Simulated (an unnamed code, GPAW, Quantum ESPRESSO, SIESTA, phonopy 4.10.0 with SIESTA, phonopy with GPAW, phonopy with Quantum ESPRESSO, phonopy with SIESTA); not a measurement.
# TiH (Fm-3m): bases and programs for finite displacements, part 2 of 2

How far do programs and bases agree on the phonons of TiH (Fm-3m)?

Quantum ESPRESSO 7.5; DFT LDA, plane waves, GBRV ultrasoft pseudopotentials (first level; the others are named where they enter).

So far, highest frequency (cm⁻¹): step 8 (force constants by phonopy, GPAW LDA (own cell)) 969.

## Step 10: Displaced cells, SIESTA LDA DZP

Strictly confined atomic orbitals (DZP) keep the basis small; forces then carry an error of the basis and a ripple from the real-space grid.

This step: DFT LDA, numerical atomic orbitals (DZP), PseudoDojo norm-conserving pseudopotentials converted to PSML (SIESTA 5.4.2).

File forces.py:

```python
import os
import numpy as np
from ase.io import read, write
from ase.units import Rydberg
from ase.calculators.siesta import Siesta
from ase.calculators.siesta.parameters import Species
from glob import glob

def calculator(label):
    return Siesta(label='siesta', directory=label, command='mpirun -n 4 siesta < PREFIX.fdf > PREFIX.out', xc='PW92', basis_set='DZP',
                  energy_shift=0.005 * Rydberg, mesh_cutoff=800 * Rydberg, spin='non-polarized', pseudo_path=os.path.abspath('pseudo'), symlink_pseudos=True,
                  species=[Species(symbol=e, basis_set='DZP', pseudopotential=e + '.psml') for e in ['Ti', 'H']],
                  fdf_arguments={'kgrid.MonkhorstPack': ['8 0 0 0.0', '0 8 0 0.0', '0 0 8 0.0'], 'SCF.DM.Tolerance': 1e-6, 'MaxSCFIterations': 200, 'SCF.MustConverge': True,
                                 'ElectronicTemperature': '0.1 eV', 'SCF.Mixer.Weight': 0.2, 'SCF.Mixer.History': 8, 'Diag.ParallelOverK': True,
                                 'Grid.CellSampling': ['0.5 0.5 0.0', '0.5 0.0 0.5', '0.0 0.5 0.5']})

forces = []
for name in sorted(glob('POSCAR-*')):
    atoms = read(name, format='vasp')
    atoms.calc = calculator(name.replace('POSCAR', 'disp'))
    forces.append(atoms.get_forces())
    print(name, 'energy', round(atoms.get_potential_energy(), 6), 'eV  largest force', round(float(abs(forces[-1]).max()), 5), 'eV/A', flush=True)
np.save('forces.npy', np.array(forces))
```

File POSCAR:

```
Ti H 
 1.0000000000000000
    -2.0528824999999999    0.0000000000000000    2.0528824999999999
     0.0000000000000000    2.0528824999999995    2.0528824999999995
    -2.0528824999999999    2.0528824999999999    0.0000000000000000
 Ti  H  
   1   1
Direct
 -0.0000000000000000  0.0000000000000000 -0.0000000000000000
  0.5000000000000000  0.5000000000000001  0.5000000000000000
```

File displace.py:

```python
import phonopy
from phonopy.interface.calculator import read_crystal_structure, write_supercells_with_displacements

cell, info = read_crystal_structure('POSCAR', interface_mode='vasp')
ph = phonopy.Phonopy(cell, supercell_matrix=[2, 2, 2], primitive_matrix='P')
ph.generate_displacements(distance=0.03)
write_supercells_with_displacements('vasp', ph.supercell, ph.supercells_with_displacements)
ph.save('phonopy_disp.yaml')
print(len(ph.supercells_with_displacements), 'displaced supercells of', len(ph.supercell), 'atoms')
```

Run with:

```
> python displace.py
> python forces.py
```

Numbers from this step:

| Item | Value |
| --- | --- |
| net force left over, by displaced cell | 6.00e-5, 3.00e-5 eV/Å |

The largest force components lie between 0.074 and 0.18 eV/Å.

## Step 11: From forces to phonons, SIESTA LDA DZP

File phonons.py:

```python
import numpy as np
import phonopy

ph = phonopy.load('phonopy_disp.yaml', produce_fc=False, is_nac=False)
f = np.load('forces.npy')
ph.forces = f - f.mean(axis=1, keepdims=True)
ph.produce_force_constants()
ph.symmetrize_force_constants()
ph.run_mesh([2, 2, 2], is_gamma_center=True)
for q, w, x in zip(ph.mesh.qpoints, ph.mesh.weights, ph.mesh.frequencies):
    print('q', np.round(q, 4), 'weight', w, 'THz', np.round(x, 3))
ph.run_mesh([15, 15, 15], is_gamma_center=True)
ph.run_thermal_properties(temperatures=[100, 300], cutoff_frequency=0.05)
for t, F, S, C in zip(*ph.thermal_properties.thermal_properties):
    print(f'T {t:.0f} K  F {F:.3f} kJ/mol  S {S:.3f} J/K/mol  Cv {C:.3f} J/K/mol')
```

Run with:

```
> python phonons.py
```

Numbers from this step:

```yaml
highest_optical_zone_centre_mode_no_lo_to_term: 973.8 cm⁻¹
lowest_optical_zone_centre_mode: 973.8 cm⁻¹
lowest_mode_on_the_q_mesh_acoustic_ones_at_the_zone_centre_apart: 164.4 cm⁻¹
```

No LO-TO term; unit eigenvectors of the mass-weighted matrix. Modes at Γ, with each element's share of the kinetic energy:

| mode | frequency (cm⁻¹) | symmetry | Ti % | H % |
| --- | --- | --- | --- | --- |
| 1 | 0.0 | T1u | 98 | 2 |
| 2 | 0.0 | T1u | 98 | 2 |
| 3 | 0.0 | T1u | 98 | 2 |
| 4 | 973.8 | T1u | 2 | 98 |
| 5 | 973.8 | T1u | 2 | 98 |
| 6 | 973.8 | T1u | 2 | 98 |

Frequencies (cm⁻¹) at each irreducible wavevector; negative means imaginary. Frequencies by wavevector:

| q (fractions) | star | mode 1 | mode 2 | mode 3 | mode 4 | mode 5 | mode 6 |
| --- | --- | --- | --- | --- | --- | --- | --- |
| 0 0 0 | 1 | 0 | 0 | 0 | 973.8 | 973.8 | 973.8 |
| -0.5 0 0 | 4 | 164.4 | 164.4 | 322.7 | 922.4 | 985.3 | 985.3 |
| -0.5 -0.5 0 | 3 | 217.6 | 217.6 | 234 | 972.1 | 972.1 | 987.3 |

The top of the spectrum, reached at another wavevector, goes from 972 cm⁻¹ in the first level to 988 cm⁻¹ in the same cell.

## Step 12: Side by side: Quantum ESPRESSO LDA GBRV ultrasoft 40 (own cell) and SIESTA LDA DZP

Modes are paired by rank here, not by symmetry.

Worked out from the results:

```
root-mean-square difference             : 14.91 cm⁻¹
largest difference                      : 23.53 cm⁻¹
root-mean-square difference on the path : 13.9 cm⁻¹
largest difference on the path          : 23.6 cm⁻¹
```

The 12 of 15 modes that differ most. Frequencies side by side:

| q (reciprocal lattice) | mode | Quantum ESPRESSO LDA GBRV ultrasoft 40 (own cell) (cm⁻¹) | SIESTA LDA DZP (cm⁻¹) |
| --- | --- | --- | --- |
| 0 0 0 | 4 | 956.7 | 973.8 |
| 0 0 0 | 5 | 956.7 | 973.8 |
| 0 0 0 | 6 | 956.7 | 973.8 |
| -0.5 0 0 | 1 | 157.3 | 164.4 |
| -0.5 0 0 | 2 | 157.3 | 164.4 |
| -0.5 0 0 | 4 | 900.5 | 922.4 |
| -0.5 0 0 | 5 | 969.4 | 985.3 |
| -0.5 0 0 | 6 | 969.4 | 985.3 |
| -0.5 -0.5 0 | 3 | 226.9 | 234 |
| -0.5 -0.5 0 | 4 | 953.3 | 972.1 |
| -0.5 -0.5 0 | 5 | 953.3 | 972.1 |
| -0.5 -0.5 0 | 6 | 963.8 | 987.3 |

Lines: Quantum ESPRESSO LDA GBRV ultrasoft 40 (own cell). Phonon branches along the path, in cm⁻¹:

| point | branch 1 | branch 2 | branch 3 | branch 4 | branch 5 | branch 6 |
| --- | --- | --- | --- | --- | --- | --- |
| Γ | 0 | 0 | 0 | 957 | 957 | 957 |
| halfway | 163 | 163 | 197 | 952 | 952 | 953 |
| X | 212 | 212 | 227 | 953 | 953 | 964 |
| halfway | 207 | 224 | 227 | 950 | 956 | 962 |
| U | 192 | 227 | 250 | 940 | 959 | 963 |
| K | 192 | 227 | 250 | 940 | 959 | 963 |
| halfway | 122 | 173 | 242 | 931 | 952 | 969 |
| Γ | 0 | 0 | 0 | 957 | 957 | 957 |
| halfway | 118 | 118 | 228 | 929 | 962 | 962 |
| L | 157 | 157 | 320 | 900 | 969 | 969 |
| halfway | 175 | 194 | 289 | 921 | 963 | 967 |
| W | 225 | 226 | 226 | 950 | 957 | 957 |
| halfway | 218 | 219 | 228 | 952 | 954 | 961 |
| X | 212 | 212 | 227 | 953 | 953 | 964 |

The same for SIESTA LDA DZP:

| point | branch 1 | branch 2 | branch 3 | branch 4 | branch 5 | branch 6 |
| --- | --- | --- | --- | --- | --- | --- |
| Γ | 0 | 0 | 0 | 974 | 974 | 974 |
| X | 218 | 218 | 234 | 972 | 972 | 987 |
| U | 198 | 233 | 254 | 960 | 981 | 981 |
| K | 198 | 233 | 254 | 960 | 981 | 981 |
| Γ | 0 | 0 | 0 | 974 | 974 | 974 |
| L | 164 | 164 | 323 | 922 | 985 | 985 |
| W | 231 | 231 | 231 | 968 | 977 | 977 |
| X | 218 | 218 | 234 | 972 | 972 | 987 |

Differences on the mesh leave out the acoustic modes at Γ and count each listed wavevector once.

The largest difference on the solved modes is 23.5 cm⁻¹, 2.4 % of the first level's highest frequency, between 964 and 987 cm⁻¹ as paired by rank.

## Step 13: All levels side by side

Results are set side by side.

No LO-TO term in any row. Ladder, by row:

| level | volume (Å³/atom) | highest (cm⁻¹) | mean of the real modes (cm⁻¹) | deepest imaginary point, path included (cm⁻¹; 0: none) | zero-point energy (eV/cell) | supercell |
| --- | --- | --- | --- | --- | --- | --- |
| Quantum ESPRESSO LDA GBRV ultrasoft 40 (own cell) | 8.652 | 971.5 | 576.5 | 0 | 0.2144 | 2x2x2 |
| GPAW LDA 650 (own cell) | 8.672 | 968.8 | 574.9 | 0 | 0.2138 | 2x2x2 |
| SIESTA LDA DZP | 8.652 | 987.9 | 588.4 | 0 | 0.2188 | 2x2x2 |

The highest mode spans 968.8 to 987.9 cm⁻¹ over the rows.

## Step 14: What came out

```yaml
space_group_after_relaxation: Fm-3m
highest_optical_zone_centre_mode_no_lo_to_term_first_level: 956.7 cm⁻¹
lowest_mode_on_the_q_mesh_acoustic_ones_at_the_zone_centre_apart_first_level: 157.3 cm⁻¹
highest_frequency_quantum_espresso_lda_gbrv_ultrasoft_40_own_cell: 971.5 cm⁻¹
highest_frequency_gpaw_lda_650_own_cell: 968.8 cm⁻¹
highest_frequency_siesta_lda_dzp: 987.9 cm⁻¹
```

What this shows: In the first level's cell, SIESTA LDA DZP misses Quantum ESPRESSO LDA GBRV ultrasoft 40 by 1.5 % of its highest frequency (root mean square). Each in its own relaxed cell, GPAW LDA 650 misses Quantum ESPRESSO LDA GBRV ultrasoft 40 by 0.23 % of its highest frequency (root mean square). With Quantum ESPRESSO LDA, TiH is stable on the wavevectors solved, and its spectrum reaches 972 cm⁻¹. GPAW LDA 650 (own cell) and SIESTA LDA DZP stand 1.8 % apart by the same measure. Where modes are paired by rank, a crossing of modes can hide larger changes than these shares show. These are harmonic frequencies at zero temperature: anharmonic shifts and linewidths and thermal expansion are left out. In a metal the frequencies hang on the k mesh and the smearing, most of all near Kohn anomalies. The runs are without spin polarisation, although the cell has an odd electron count or an open d or f shell, so a magnetic state was not tested. The unnamed code's run uses PAW files made for PBE under another functional. The q mesh stands for a supercell only 5.8 Å across, so branches between the solved wavevectors are rough. The structure comes from a database and need not be the phase that is stable at ambient conditions. The electrons are smeared by 0.1 eV in the forces, which acts like an electron temperature; in a metal or semimetal, modes can move by several per cent with it and with the k mesh.

[Host names and launcher messages were left out of these logs when they were recorded.]

[Logs are printed without paths, hosts, clocks, repeated set-up lines and the standing remarks that a program may print on its own settings, such as how far it seeks lower states.]

[Hosts, paths, dates, database ids (printed as entryN), source tags and the programs' standing remarks are cut or masked in the printed files.]
